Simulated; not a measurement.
# Angle-resolved view of monolayer T-PtSe2

Wanted: the bands by layer, the work function or ionisation potential, and valence spectra of monolayer T-PtSe2.

From the literature, measured:
- Work function, average local work function of 1H domains: 4.82 eV (STM I(z) spectroscopy; 1H domains in patterned 1H/1T monolayer on Pt(111); Local work function from STM I(z) spectra, averaged over small 1H domains in a patterned, Se-deficient 1H/1T film on Pt(111); free-standing 1H unstable.). “Intrinsically patterned two-dimensional materials for selective adsorption of molecules and nanoclusters”, 2020, arxiv:2004.02433.
- Band energy, valence band maximum of the first layer, energy below the Fermi level: 1.47 eV (scanning tunnelling spectroscopy; MBE-grown first layer on HOPG; 77 K; Relative to the Fermi level, which depends on substrate and doping; not an intrinsic band energy). “Precise Layer-Dependent Electronic Structure of MBE-Grown PtSe2”, 2021, arxiv:2105.03334.
- Band energy, conduction band minimum above the Fermi level, 1 ML: 0.24 eV (scanning tunnelling spectroscopy; MBE-grown monolayer islands on bilayer graphene; relative to Fermi level, set by substrate work function and charge transfer from graphene; average over islands). “Atomic-layer controlled THz Spintronic emission from Epitaxially grown Two dimensional PtSe2/ferromagnet heterostructures”, 2023, arxiv:2305.06895.

Calculated with an electronic-structure code; DFT, PBEsol, plane-wave PAW, default files, scalar-relativistic, in the first sound run; inputs show where later runs differ.

The database entry behind the starting cell has ideal inner coordinates that were not refined, so it need not match the best structure at ambient conditions.

**1. The structure**

Symmetry: P-3m1, No. 164, trigonal system. The conventional cell has a = 3.724 Å, b = 3.724 Å, c = 5.062 Å, α = 90.00°, β = 90.00°, γ = 120.00°. Nearest to Pt lie 6 Se at 2.49 Å. Se has 3 Pt at 2.49 Å nearest. Farther neighbours and most contacts between anions are not listed.

**2. The crystal that the slab is cut from**

The crystal itself, as given and without relaxation, is the reference for what the surface changes.

The input, input.yaml:

```yaml
crystal:
  lattice:
    - [3.724, 0.0, 0.0]
    - [-1.862, 3.2250786037, 0.0]
    - [0.0, 0.0, 5.062]
  atoms:
    - { symbol: Pt, position: [0.0, 0.0, 0.0] }
    - { symbol: Se, position: [0.6666666667, 0.3333333333, 0.75] }
    - { symbol: Se, position: [0.3333333333, 0.6666666667, 0.25] }
kpoints:
  mp_grid: { grid: [12, 12, 6] }
scf:
  occupations: { method: fermi_dirac, width: 0.02 }
  n_extra_bands: 12
hamiltonian:
  xc: pbesol
  pseudopotentials: { kind: paw }
output:
  forces: true
  stress: true
  efg: { contact_densities: true }
  dos:
    projected: true
    de: 0.05
    e_range: [-30, 12]
    nscf_kmesh: { grid: [12, 12, 8] }
```

The run is started by

```console
$ dft run input.yaml --threads 4 --pin off --max-ram 10240MiB --backend cpu --events-out ev --progress --plain --runs-dir out
```

Numbers of over 12 decimals in the logs are rounded to 6 here.

What it wrote:

```text
scf.n_extra_bands = 12 over 25 filled bands (N_el = 50.0): the run solves 37 bands
Pt: output.efg is read without spin–orbit coupling, which moves field gradients at and beside such atoms by some per cent and up to a factor of two; PAW files take it under magnetization.noncollinear and magnetization.spin_orbit
Engine: dft, x86_64-unknown-linux-gnu
Pseudopotentials: kind: paw
Pseudopotential: Pt, paw, valence charge 18, recommended cutoff 420 eV (normal), Pt.paw
Pseudopotential: Se, paw, valence charge 16, recommended cutoff 420 eV (normal), Se.paw
Functional definition: PBEsol
  exchange = pbesol_x
  correlation = pbesol_c
Crystal: 3 atoms, lattice volume = 60.796 Å³
Basis set: ecut = 420 eV, 1205 PW (Γ), exchange–correlation on 50×50×72 points (8 copies of the dense FFT grid, shifted against one another)
Bands: 37, of which v1, the nominal top of the filled ones, is band 25 counted from 1 (24 counted from 0)
Symmetry: 12 space group operations
Space group: P-3m1 (ITA 164), of the structure as read, at distance tolerance 3.9e-5 Å
k-points: 100 of 864
Non-local potential: Pt, projectors of the file, l = 0: 3, l = 1: 2, l = 2: 2, l = 3: 1
Non-local potential: Se, projectors of the file, l = 0: 2, l = 1: 2, l = 2: 3, l = 3: 1
PAW form: soft (Blöchl's): semilocal exchange-correlation on the pseudo side does not see the compensation charge
PAW frozen core: Pt, regenerated for the run's functional, and the local potential with it (the file was generated under x = pbe(κ = 0.804, μ = 0.219515), c = pbe(β = 0.066725))
PAW frozen core: Se, regenerated for the run's functional, and the local potential with it (the file was generated under x = pbe(κ = 0.804, μ = 0.219515), c = pbe(β = 0.066725))
PAW one-centre angular grid: Pt, 590 points (default); XC on 64 Gauss nodes
PAW one-centre angular grid: Se, 590 points (default); XC on 64 Gauss nodes
Initial density: superposition of atomic densities (neutral atoms: chi_scale 0, normalization atom), corrected by the library's trained network
Initial wavefunctions: pseudopotential atomic-orbital guess
Functional: x = pbesol(κ = 0.804, μ = 0.123457), c = pbesol(β = 0.046)
SCF iter   1: F=—  HF=-23233.451145 eV  |F-HF|=—  |Δ(HF+E_count)|=         —  Δρ=3.46e-3  dr2=6.73e-3  ethr=1.77e-3  ⟨swp⟩=6.0  Hψ=15777  notcnv=0  defer=23
preconditioner: auto → LDOS  [metal: Δε(μ)=0.047 eV  Ē_g=14.372 eV  σ=0.020 eV  W_gap=0.43  n_scr=22 (ndim 8)  ℏωp=22.3 eV  f_vac=0.035  D(μ)=0.88/eV (n_scr^D=2)  β→1.0]
SCF iter   2: F=—  HF=-23233.452028 eV  |F-HF|=—  |Δ(HF+E_count)|=   8.84e-4  Δρ=1.99e-3  dr2=3.01e-3  ethr=1.35e-5  ⟨swp⟩=2.0  Hψ=7588  notcnv=0  defer=512
SCF iter   3: F=—  HF=-23233.450529 eV  |F-HF|=—  |Δ(HF+E_count)|=   1.50e-3  Δρ=3.33e-4  dr2=9.20e-5  ethr=6.02e-6  ⟨swp⟩=2.0  Hψ=6276  notcnv=0  defer=512
SCF iter   4: F=—  HF=-23233.450511 eV  |F-HF|=—  |Δ(HF+E_count)|=   1.76e-5  Δρ=8.82e-5  dr2=4.95e-6  ethr=1.84e-7  ⟨swp⟩=3.0  Hψ=5375  notcnv=0  defer=512
SCF iter   5: F=—  HF=-23233.450513 eV  |F-HF|=—  |Δ(HF+E_count)|=   1.78e-6  Δρ=1.73e-5  dr2=1.45e-7  ethr=9.90e-9  ⟨swp⟩=2.0  Hψ=4277  notcnv=0  defer=512
SCF iter   6: F=-23233.450513 eV  HF=-23233.450513 eV  |F-HF|=1.56e-10  |Δ(HF+E_count)|=   1.25e-7  Δρ=5.07e-6  dr2=1.89e-8  ethr=2.00e-10  ⟨swp⟩=8.3  Hψ=18021  notcnv=0
SCF 1 converged in 6 iterations: F = -23233.450513 eV  dr2 = 1.89e-8
  greatest PAW one-centre occupation: 1.000 electrons in one spin orbital (limit 2), on the Pt atom at site 0 (counted from 0), in its partial waves of l = 0
NSCF: frozen V_eff on 131 k-points
SCF converged after 6 iterations
Free energy (F): -23233.450513 eV
Harris-Foulkes:  -23233.450513 eV  (|F-HF|=1.56e-10)
Internal energy: -23233.449275 eV  (E = F + TS)
E sigma→0 (E₀):  -23233.449894 eV
Entropy (-TS):   -0.001238 eV (-0.413 meV/atom)
Fermi energy:    13.219140 eV
--- Per-component energies (eV) ---
  E_band       = -966.402660
  E_kinetic    = 875.705966
  E_local      = -6799.617631  (includes V_loc(G=0)·N_el)
  E_nonlocal   = -980.919430
  E_hartree    = 3148.279753
  E_xc         = -467.708375
  E_vxc        = -499.575395  (∫ρ·V_xc dr)
  E_paw        = -13053.557074  (= ΣΔE_a)
  E_vpaw       = 141.442088  (= ΣTr[D̂ρ^β])
  E_aug_tail   = -0.001001  (compensation charges beyond the density's cutoff)
  E_ewald      = -5957.935364
  E_core_change = 2.303882  (= ΣΔE_core)
  E_smearing   = -0.001238  (= −TS)
  E_closure    = -0.000000  (closes the sum)
  Σ components = -23233.450513   (vs F -23233.450513, Δ=0.00e0)
--- Forces (eV/Å), atoms counted from 1 ---
  atom   1  Pt    -0.00000000    -0.00000000     0.00000000
  atom   2  Se     0.00000000    -0.00000000    -0.30287075
  atom   3  Se    -0.00000000     0.00000000     0.30287075
  max |Σ_I F_I| component: 4.21e-30 eV/Å
--- Stress (GPa, compression-positive) ---
        2.628165      -0.000000      -0.000000
       -0.000000       2.628165       0.000000
       -0.000000       0.000000       1.144803
  P = ⅓ Tr σ = 2.1337 GPa (21.337 kbar)
--- PAW observables at the nuclei: V_zz in 10²¹ V/m², potentials from the cell's mean, atoms counted from 1 ---
  atom   1  Pt V_zz =    +9.027500   η = 0.0000   by run symmetry: allowed
            electrostatic potential = -16114.410527 V   contact ρ = 12069400.148854 e/Å³
  atom   2  Se V_zz =    -5.024186   η = 0.0000   by run symmetry: allowed
            electrostatic potential = -4714.705005 V   contact ρ = 262409.394612 e/Å³
  atom   3  Se V_zz =    -5.024186   η = 0.0000   by run symmetry: allowed
            electrostatic potential = -4714.705005 V   contact ρ = 262409.394612 e/Å³
--- Band table (eV; the first three rows and the last of 100) ---
  k-point 0: bands = [... 21 lower, 10.5849, 12.1030, 12.1030, 13.5809, 14.6315, 14.6315, 16.6642, 17.2620, ... 8 higher]
  k-point 1: bands = [... 21 lower, 10.5597, 11.9805, 11.9805, 12.9372, 14.8420, 14.8420, 16.8799, 17.9091, ... 8 higher]
  k-point 2: bands = [... 21 lower, 10.4175, 11.7653, 11.7653, 11.8835, 15.2632, 15.2632, 17.4647, 18.9515, ... 8 higher]
  k-point 99: bands = [... 21 lower, 8.9445, 9.4888, 10.6527, 10.6527, 15.1735, 15.1735, 19.6958, 20.3827, ... 8 higher]
```

It took 7.6 s on 4 threads of Intel Xeon at 2.70GHz, shared host; peak memory 0.57 GiB.

Reading the cycles: dr2 is the Hartree energy of the density residual (eV), the measure of convergence; HF is the Harris–Foulkes estimate of the energy, which meets the free energy F at convergence.

Numbers from this step:

```yaml
free_energy: -23233.4505 eV
energy_at_zero_smearing: -23233.4499 eV
smearing_term_ts: 0.001238 eV
fermi_energy: 13.22 eV
symmetry_operations: 12
pressure: 2.134 GPa
zero_of_energy: Fermi level
share_of_occupied_states_in_no_projected_shell: 0.0093 of the occupied states in the window
dos_at_the_fermi_level: 0.2828 states/eV/cell
```

The DOS has structure finer than the step of the table below, so its rows give means over 1 eV, whole bins alone (the curve runs from -17.2 to 12.0 eV). Peaks (eV: height): total -13.6: 5.21, -6.2: 5.12, -4.5: 4.74, -3.5: 7.12; Se 4p -6.2: 2.18, -5.7: 2.00, -1.9: 2.13, 1.5: 2.23; Pt 5d -6.2: 2.79, -4.5: 2.91, -3.5: 5.66, 1.5: 0.840; Pt 6s -7.0: 0.334, -5.7: 0.207, -3.4: 0.336, 4.6: 0.775; Se 4s -13.6: 4.59.

* holds the states left over by the projection beside any projected weight of its own. The DOS by E, zero at the Fermi level; means over each step; values in states/eV/cell:

| E (eV) | total | Se 4p | Pt 5d | Pt 6s | Se 4s | Pt 6p* |
| --- | --- | --- | --- | --- | --- | --- |
| -16 | 0.0516 | 0.00101 | 2.6e-4 | 0.0166 | 0.0336 | 2.0e-5 |
| -15 | 0.718 | 0.0356 | 0.00881 | 0.159 | 0.513 | 0.00122 |
| -14 | 2.66 | 0.0750 | 0.202 | 0.0872 | 2.29 | 0.00569 |
| -13 | 0.567 | 0.00863 | 0.0464 | 0.00165 | 0.508 | 9.3e-4 |
| -12 | 0 | 0 | 0 | 0 | 0 | 0 |
| -11 | 0 | 0 | 0 | 0 | 0 | 0 |
| -10 | 0 | 0 | 0 | 0 | 0 | 0 |
| -9 | 0 | 0 | 0 | 0 | 0 | 0 |
| -8 | 0.0823 | 0.0481 | 0.0190 | 0.0131 | 0.00160 | 5.1e-4 |
| -7 | 1.99 | 1.10 | 0.641 | 0.184 | 0.0474 | 0.0150 |
| -6 | 3.76 | 1.68 | 1.85 | 0.0999 | 0.100 | 0.0308 |
| -5 | 2.71 | 1.03 | 1.49 | 0.0613 | 0.0996 | 0.0301 |
| -4 | 2.47 | 0.606 | 1.76 | 0.0430 | 0.0378 | 0.0253 |
| -3 | 3.10 | 1.20 | 1.69 | 0.0947 | 0.0673 | 0.0446 |
| -2 | 2.56 | 1.65 | 0.794 | 0.0172 | 0.0447 | 0.0551 |
| -1 | 1.13 | 0.873 | 0.201 | 0.00666 | 0.0202 | 0.0303 |
| 0 | 0.752 | 0.471 | 0.218 | 0.00422 | 0.0365 | 0.0219 |
| 1 | 2.16 | 1.38 | 0.617 | 0.0173 | 0.0568 | 0.0868 |
| 2 | 1.28 | 0.888 | 0.330 | 0.00631 | 0.0171 | 0.0394 |
| 3 | 4.1e-5 | 0 | 0 | 0 | 0 | 4.0e-5 |
| 4 | 0.570 | 0.132 | 0.0112 | 0.185 | 0.0134 | 0.228 |
| 5 | 1.68 | 0.339 | 0.0258 | 0.459 | 0.0456 | 0.814 |
| 6 | 1.31 | 0.116 | 0.0116 | 0.196 | 0.0255 | 0.964 |
| 7 | 1.46 | 0.0402 | 0.00810 | 0.0624 | 0.00774 | 1.35 |
| 8 | 2.22 | 0.0552 | 0.0107 | 0.0586 | 0.00715 | 2.09 |
| 9 | 2.04 | 0.0575 | 0.00885 | 0.0686 | 0.00513 | 1.90 |
| 10 | 2.21 | 0.0427 | 0.00924 | 0.0561 | 0.00375 | 2.10 |
| 11 | 1.68 | 0.0166 | 0.00625 | 0.0240 | 0.00171 | 1.63 |

Maxima picked by a test of local sharpness, so broad peaks and shoulders can be missing; peaks within 0.45 eV of a curve's cut are left out. Valence peaks, by row:

| photon energy (eV) | binding energy (eV) | height (% of the maximum within 13 eV) | main shell | its share (%) |
| --- | --- | --- | --- | --- |
| 21.2 | 6.1 | 98.11 | Se 4p | 59.54 |
| 21.2 | 4.65 | 95.96 | Pt 5d | 50.55 |
| 21.2 | 3.4 | 100 | Pt 5d | 57.86 |
| 21.2 | 2 | 92.51 | Se 4p | 74.79 |
| 150 | 13.75 | 82.33 | Se 4s | 93.41 |
| 150 | 6.05 | 85.16 | Pt 5d | 58.13 |
| 150 | 4.6 | 92.21 | Pt 5d | 66.85 |
| 150 | 3.45 | 100 | Pt 5d | 73.77 |
| 150 | 2.1 | 67.87 | Se 4p | 50.25 |
| 1487 | 13.75 | 35.54 | Se 4s | 84.51 |
| 1487 | 6.1 | 77.77 | Pt 5d | 73.23 |
| 1487 | 4.55 | 88.39 | Pt 5d | 80.7 |
| 1487 | 3.45 | 100 | Pt 5d | 84.76 |
| 2150 | 13.75 | 36.28 | Se 4s | 84.72 |
| 2150 | 6.1 | 76.24 | Pt 5d | 76.38 |
| 2150 | 4.55 | 87.81 | Pt 5d | 83.06 |
| 2150 | 3.45 | 100 | Pt 5d | 86.66 |
| 5415 | 13.75 | 52.88 | Se 4s | 89 |
| 5415 | 6.05 | 74.78 | Pt 5d | 78.44 |
| 5415 | 4.55 | 87.3 | Pt 5d | 84.27 |
| 5415 | 3.45 | 100 | Pt 5d | 87.41 |

The spectra weight each projected shell by its atomic cross section (Dirac–Hartree–Slater) and angular factor, for linear light with the analyser at 0° from the polarisation. Broadening, on top of any smearing of the DOS itself: a Gaussian of 0.3 eV and a Lorentzian of 0.2 eV plus 0.08 times the binding energy (full widths), Fermi edge at 77 K. Curves are cut 10 eV under the photon energy, above any shell that the free atom's threshold puts out of reach, or at the lower edge of the window: 11.2 eV at 21.2 eV, 17.2 eV at 150 eV, 17.2 eV at 1486.7 eV, 17.2 eV at 2150 eV and 17.2 eV at 5414.7 eV. Dipole terms alone, which is rough above 3 keV; no background, satellites or final-state effects.

How the area divides among the shells (%):

| shell | 21.2 eV | 150 eV | 1486.7 eV | 2150 eV | 5414.7 eV |
| --- | --- | --- | --- | --- | --- |
| Pt 6s | 0.1 | 0.9 | 0.8 | 0.9 | 1.8 |
| Pt 5d | 38.5 | 40.8 | 61.5 | 63.9 | 60.5 |
| Se 4s | 0.0 | 32.4 | 16.6 | 17.3 | 24.8 |
| Se 4p | 61.3 | 25.9 | 20.9 | 17.8 | 12.7 |

Cross sections used, in Mb an electron:

| shell | 21.2 eV | 150 eV | 1486.7 eV | 2150 eV | 5414.7 eV |
| --- | --- | --- | --- | --- | --- |
| Pt 6s | 0.067 | 0.0059 | 2.6e-4 | 1.5e-4 | 2.9e-5 |
| Pt 5d | 3.6 | 0.023 | 0.0022 | 0.0011 | 1.1e-4 |
| Se 4s | - | 0.040 | 0.0011 | 5.4e-4 | 8.1e-5 |
| Se 4p | 2.0 | 0.021 | 6.9e-4 | 2.9e-4 | 2.4e-5 |

The DOS rests on a finite mesh, so a small value at the Fermi level is uncertain. At the Fermi level the DOS is 0.28 states/eV a cell, and on the broadened curves Se 4p holds 70 % of the total there.

[end of part 1 of 3]

[Logs are printed without paths, hosts, clocks, repeated set-up lines and the standing remarks that a program may print on its own settings, such as how far it seeks lower states.]

[Hosts, paths, dates, database ids (printed as entryN), source tags and the programs' standing remarks are cut or masked in the printed files.]

[Maps of the electrostatic potential energy from the program leave out the sawtooth potential of an applied field or a dipole correction, so their vacuum need not be flat; work functions include it.]
